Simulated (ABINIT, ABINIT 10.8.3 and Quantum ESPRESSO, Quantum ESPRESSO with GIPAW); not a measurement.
# TlCl in space group Pm-3m: GIPAW and the converse approach side by side

How well do two plane-wave methods agree on the shieldings of TlCl in space group Pm-3m?

Program: ABINIT 10.8.3 and Quantum ESPRESSO with GIPAW. Level of theory: DFT, plane-wave PAW; levels as the steps name them. Results are calculated unless marked as measured.

The database entry behind the starting cell differs from later determinations by our own check (0.1 to 0.3 % short, probably kX units), so it need not match the best structure at ambient conditions.

### Step 1. Set-up

It takes space group Pm-3m (No. 221, cubic). The conventional cell has a = 3.834 Å, b = 3.834 Å, c = 3.834 Å, α = 90.00°, β = 90.00°, γ = 90.00°. Tl has 8 Cl at 3.32 Å nearest. Nearest to Cl lie 8 Tl at 3.32 Å. Farther neighbours and most contacts between anions are not listed.

### Step 2. GIPAW: ground state

The first road is linear response to a uniform field, which keeps the symmetry and yields every site at once.

A patched development version of Quantum ESPRESSO; PAW files made with ld1.x from the pslibrary 1.0.0 recipes.

run_scf.py

```python
from ase import Atoms
from ase.calculators.espresso import Espresso, EspressoProfile

atoms = Atoms(
    ['Tl', 'Cl'],
    cell=[
        [3.83400000, 0.00000000, 0.00000000],
        [0.00000000, 3.83400000, 0.00000000],
        [0.00000000, 0.00000000, 3.83400000],
    ],
    scaled_positions=[
        [0.00000000, 0.00000000, 0.00000000],
        [0.50000000, 0.50000000, 0.50000000],
    ],
    pbc=True,
)
atoms.calc = Espresso(
    profile=EspressoProfile(command='mpirun -np 8 pw.x -nk 8', pseudo_dir='./'),
    pseudopotentials={
        'Tl': 'Tl.pbe-dn-kjpaw_psl.1.0.0-gipaw.UPF',
        'Cl': 'Cl.pbe-n-kjpaw_psl.1.0.0-gipaw.UPF',
    },
    input_data={
        'control': {'calculation': 'scf', 'prefix': 'x', 'outdir': './tmp/'},
        'system': {'ecutwfc': 55, 'ecutrho': 330, 'nbnd': 12},
        'electrons': {'conv_thr': 1.0e-10, 'mixing_beta': 0.7, 'electron_maxstep': 100},
    },
    kpts=(6, 6, 6),
    koffset=(0, 0, 0),
)
print('energy', atoms.get_potential_energy(), 'eV')
```

ASE writes espresso.pwi from it and starts pw.x; the output below is espresso.pwo.

espresso.pwi

```
&CONTROL
   calculation      = 'scf'
   outdir           = './tmp/'
   prefix           = 'x'
   pseudo_dir       = './'
/
&SYSTEM
   nbnd             = 12
   ecutwfc          = 55
   ecutrho          = 330
   ntyp             = 2
   nat              = 2
   ibrav            = 0
/
&ELECTRONS
   electron_maxstep = 100
   conv_thr         = 1e-10
   mixing_beta      = 0.7
/
&IONS
/
&CELL
/
&FCP
/
&RISM
/
ATOMIC_SPECIES
Tl 204.38 Tl.pbe-dn-kjpaw_psl.1.0.0-gipaw.UPF
Cl 35.45 Cl.pbe-n-kjpaw_psl.1.0.0-gipaw.UPF

K_POINTS automatic
6 6 6  0 0 0

CELL_PARAMETERS angstrom
3.83400000000000 0.00000000000000 0.00000000000000
0.00000000000000 3.83400000000000 0.00000000000000
0.00000000000000 0.00000000000000 3.83400000000000

ATOMIC_POSITIONS angstrom
Tl 0.0000000000 0.0000000000 0.0000000000  
Cl 1.9170000000 1.9170000000 1.9170000000
```

Run with:

```console
$ python run_scf.py
```

Numbers of over 12 decimals in the logs are rounded to 6 here.

What it wrote:

```text
Warning: card &CELL ignored
Warning: card &FCP ignored
Warning: card &RISM ignored

     using ibrav=0 with symmetry is DISCOURAGED, use correct ibrav instead

     bravais-lattice index     =            0
     lattice parameter (alat)  =       7.2452  a.u.
     unit-cell volume          =     380.3233 (a.u.)^3
     number of atoms/cell      =            2
     number of atomic types    =            2
     number of electrons       =        20.00
     number of Kohn-Sham states=           12
     kinetic-energy cutoff     =      55.0000  Ry
     charge density cutoff     =     330.0000  Ry
     scf convergence threshold =      1.0E-10
     mixing beta               =       0.7000
     number of iterations used =            8  plain     mixing
     Exchange-correlation= SLA-PW-PBX-PBC
                           (   1   4   3   4   0   0   0)
[...]
Tl               13.00   204.38000     Tl( 1.00)
     Cl                7.00    35.45000     Cl( 1.00)

     48 Sym. Ops., with inversion, found
[...]
number of k points=    20
[...]
Dense  grid:    38497 G-vectors     FFT dimensions: (  45,  45,  45)

     Smooth grid:    20863 G-vectors     FFT dimensions: (  36,  36,  36)

     Initial potential from superposition of free atoms

     starting charge      19.9951, renormalised to      20.0000
     Starting wfcs are   13 randomized atomic wfcs

     Self-consistent Calculation

     iteration #  1     ecut=    55.00 Ry     beta= 0.70
     Davidson diagonalization with overlap
     ethr =  1.00E-02,  avg # of iterations =  2.4

     Threshold (ethr) on eigenvalues was too large:
     Diagonalizing with lowered threshold

     Davidson diagonalization with overlap
     ethr =  4.60E-04,  avg # of iterations =  1.9

     total energy              =    -916.19475779 Ry
     estimated scf accuracy    <       0.08858852 Ry

     iteration #  2     ecut=    55.00 Ry     beta= 0.70
     Davidson diagonalization with overlap
     ethr =  4.43E-04,  avg # of iterations =  2.4

     total energy              =    -916.22080301 Ry
     estimated scf accuracy    <       0.05564682 Ry

     iteration #  3     ecut=    55.00 Ry     beta= 0.70
[...]
total energy              =    -916.23277283 Ry
     estimated scf accuracy    <       0.00036831 Ry

[...]
total energy              =    -916.23293100 Ry
[...]
iteration #  9     ecut=    55.00 Ry     beta= 0.70
     Davidson diagonalization with overlap
     ethr =  3.74E-12,  avg # of iterations =  3.0

     total energy              =    -916.23293100 Ry
     estimated scf accuracy    <          1.6E-10 Ry

     iteration # 10     ecut=    55.00 Ry     beta= 0.70
     Davidson diagonalization with overlap
     ethr =  8.20E-13,  avg # of iterations =  2.1

     The highest empty levels of an scf can be off by 1 eV or more

     End of self-consistent calculation
     [one-electron energies left out]

     highest occupied, lowest unoccupied level (ev):     5.3388    7.4199

!    total energy              =    -916.23293100 Ry
     total all-electron energy =    -41415.185969 Ry
     estimated scf accuracy    <          1.1E-11 Ry

     The total energy is the sum of the following terms:
     one-electron contribution =     -26.18296032 Ry
     hartree contribution      =      28.59442312 Ry
     xc contribution           =     -43.29139456 Ry
     ewald contribution        =    -105.51567189 Ry
     one-center paw contrib.   =    -769.83732737 Ry

     convergence has been achieved in  10 iterations
[...]
JOB DONE.
```

The job ended after 11 s (8 MPI ranks of Arm Neoverse N1, shared host; peak memory 0.71 GiB; 77 s of CPU time).

### Step 3. GIPAW: response

nmr.in

```
&inputgipaw
  job = 'nmr'
  prefix = 'x'
  tmp_dir = './tmp/'
  restart_mode = 'from_scratch'
  verbosity = 'low'
  q_gipaw = 0.01
  spline_ps = .true.
  conv_threshold = 1.0d-11
  use_nmr_macroscopic_shape = .false.
  pawproj(1) = .true.
  pawproj(2) = .true.
/
```

Run with:

```console
$ mpirun -np 8 gipaw.x -in nmr.in > nmr.out
```

What it wrote:

```text
[banner, memory and clock lines left out]
[a note of our patched build left out]

     Parallelizing q-star over 1 images

     IMPORTANT: XC functional enforced from input :
     Exchange-correlation= PBE
                           (   1   4   3   4   0   0   0)
     Any further DFT definition will be discarded
     Please, verify this is what you really want

[...]
alpha_pv=     27.5606 eV

     spline_ps is .false., expect some extrapolation errors

     q-space interpolation up to    66.00 Rydberg

     GIPAW job: nmr
     NMR macroscopic correction: no
[...]
Computing the magnetic susceptibility     isolve=0    ethr=  0.1000E-10
     Starting from scratch
     k-point #    1 of    20      pool #  1    cpu time:       1.1
[...]
End of magnetic susceptibility calculation

     f-sum rule (1st term):
           -20.3717          0.0000          0.0000
             0.0000        -20.3717          0.0000
             0.0000          0.0000        -20.3717

     f-sum rule (2nd term):
            -0.1421          0.0000          0.0000
             0.0000         -0.1421          0.0000
             0.0000          0.0000         -0.1421

     f-sum rule (should be   -20.5023):
           -20.5138          0.0000          0.0000
             0.0000        -20.5138          0.0000
             0.0000          0.0000        -20.5138

[... susceptibilities left out ...]
     Contributions to the NMR chemical shifts: -------------------------------

     Macroscopic shape contribution in ppm:                    0.00
             0.0000          0.0000          0.0000
             0.0000          0.0000          0.0000
             0.0000          0.0000          0.0000

     Core contribution in ppm:

     Atom  1  Tl  pos: (  0.000000  0.000000  0.000000)  core sigma:       10874.08
     Atom  2  Cl  pos: (  0.500000  0.500000  0.500000)  core sigma:        1050.85

     Bare contribution in ppm:

     Atom  1  Tl  pos: (  0.000000  0.000000  0.000000)  bare sigma:         128.20
[...]
Atom  2  Cl  pos: (  0.500000  0.500000  0.500000)  bare sigma:          40.84
[...]
Diamagnetic contribution in ppm:

     Atom  1  Tl  pos: (  0.000000  0.000000  0.000000)  dia sigma:          31.58
[...]
Atom  2  Cl  pos: (  0.500000  0.500000  0.500000)  dia sigma:          -8.35
[...]
Paramagnetic contribution in ppm:

     Atom  1  Tl  pos: (  0.000000  0.000000  0.000000)  para sigma:         283.46
[...]
Atom  2  Cl  pos: (  0.500000  0.500000  0.500000)  para sigma:        -711.20
[...]
Paramagnetic US occ-occ contribution in ppm:

     Atom  1  Tl  pos: (  0.000000  0.000000  0.000000)  para_oo sigma:          -1.10
[...]
Atom  2  Cl  pos: (  0.500000  0.500000  0.500000)  para_oo sigma:          -0.07
[...]
Paramagnetic US L_R Q_R contribution in ppm:

     Atom  1  Tl  pos: (  0.000000  0.000000  0.000000)  para_lq sigma:       -1932.78
[...]
Atom  2  Cl  pos: (  0.500000  0.500000  0.500000)  para_lq sigma:         171.80
[...]
Total NMR chemical shifts in ppm: ---------------------------------------
     (adopting the Simpson convention for anisotropy and asymmetry)-----------

     Atom  1  Tl  pos: (  0.000000  0.000000  0.000000)  Total sigma:        9383.43
[...]
Tl      1    anisotropy:      0.00    eta:    0.0000
[...]
Atom  2  Cl  pos: (  0.500000  0.500000  0.500000)  Total sigma:         543.88
[...]
Cl      2    anisotropy:     -0.00    eta:    0.0000
[...]
```

Elapsed: 63 s, on 8 MPI ranks; peak memory 0.52 GiB; 8 min of CPU time.

[end of part 1 of 2]

[Banner, clock, file and dataset-listing lines were taken out of the logs.]

[Logs are printed without paths, hosts, clocks, repeated set-up lines and the standing remarks that a program may print on its own settings, such as how far it seeks lower states.]

[Hosts, paths, dates, database ids (printed as entryN), source tags and the programs' standing remarks are cut or masked in the printed files.]

[This study's Quantum ESPRESSO runs used a patched development version (8.0dev).]
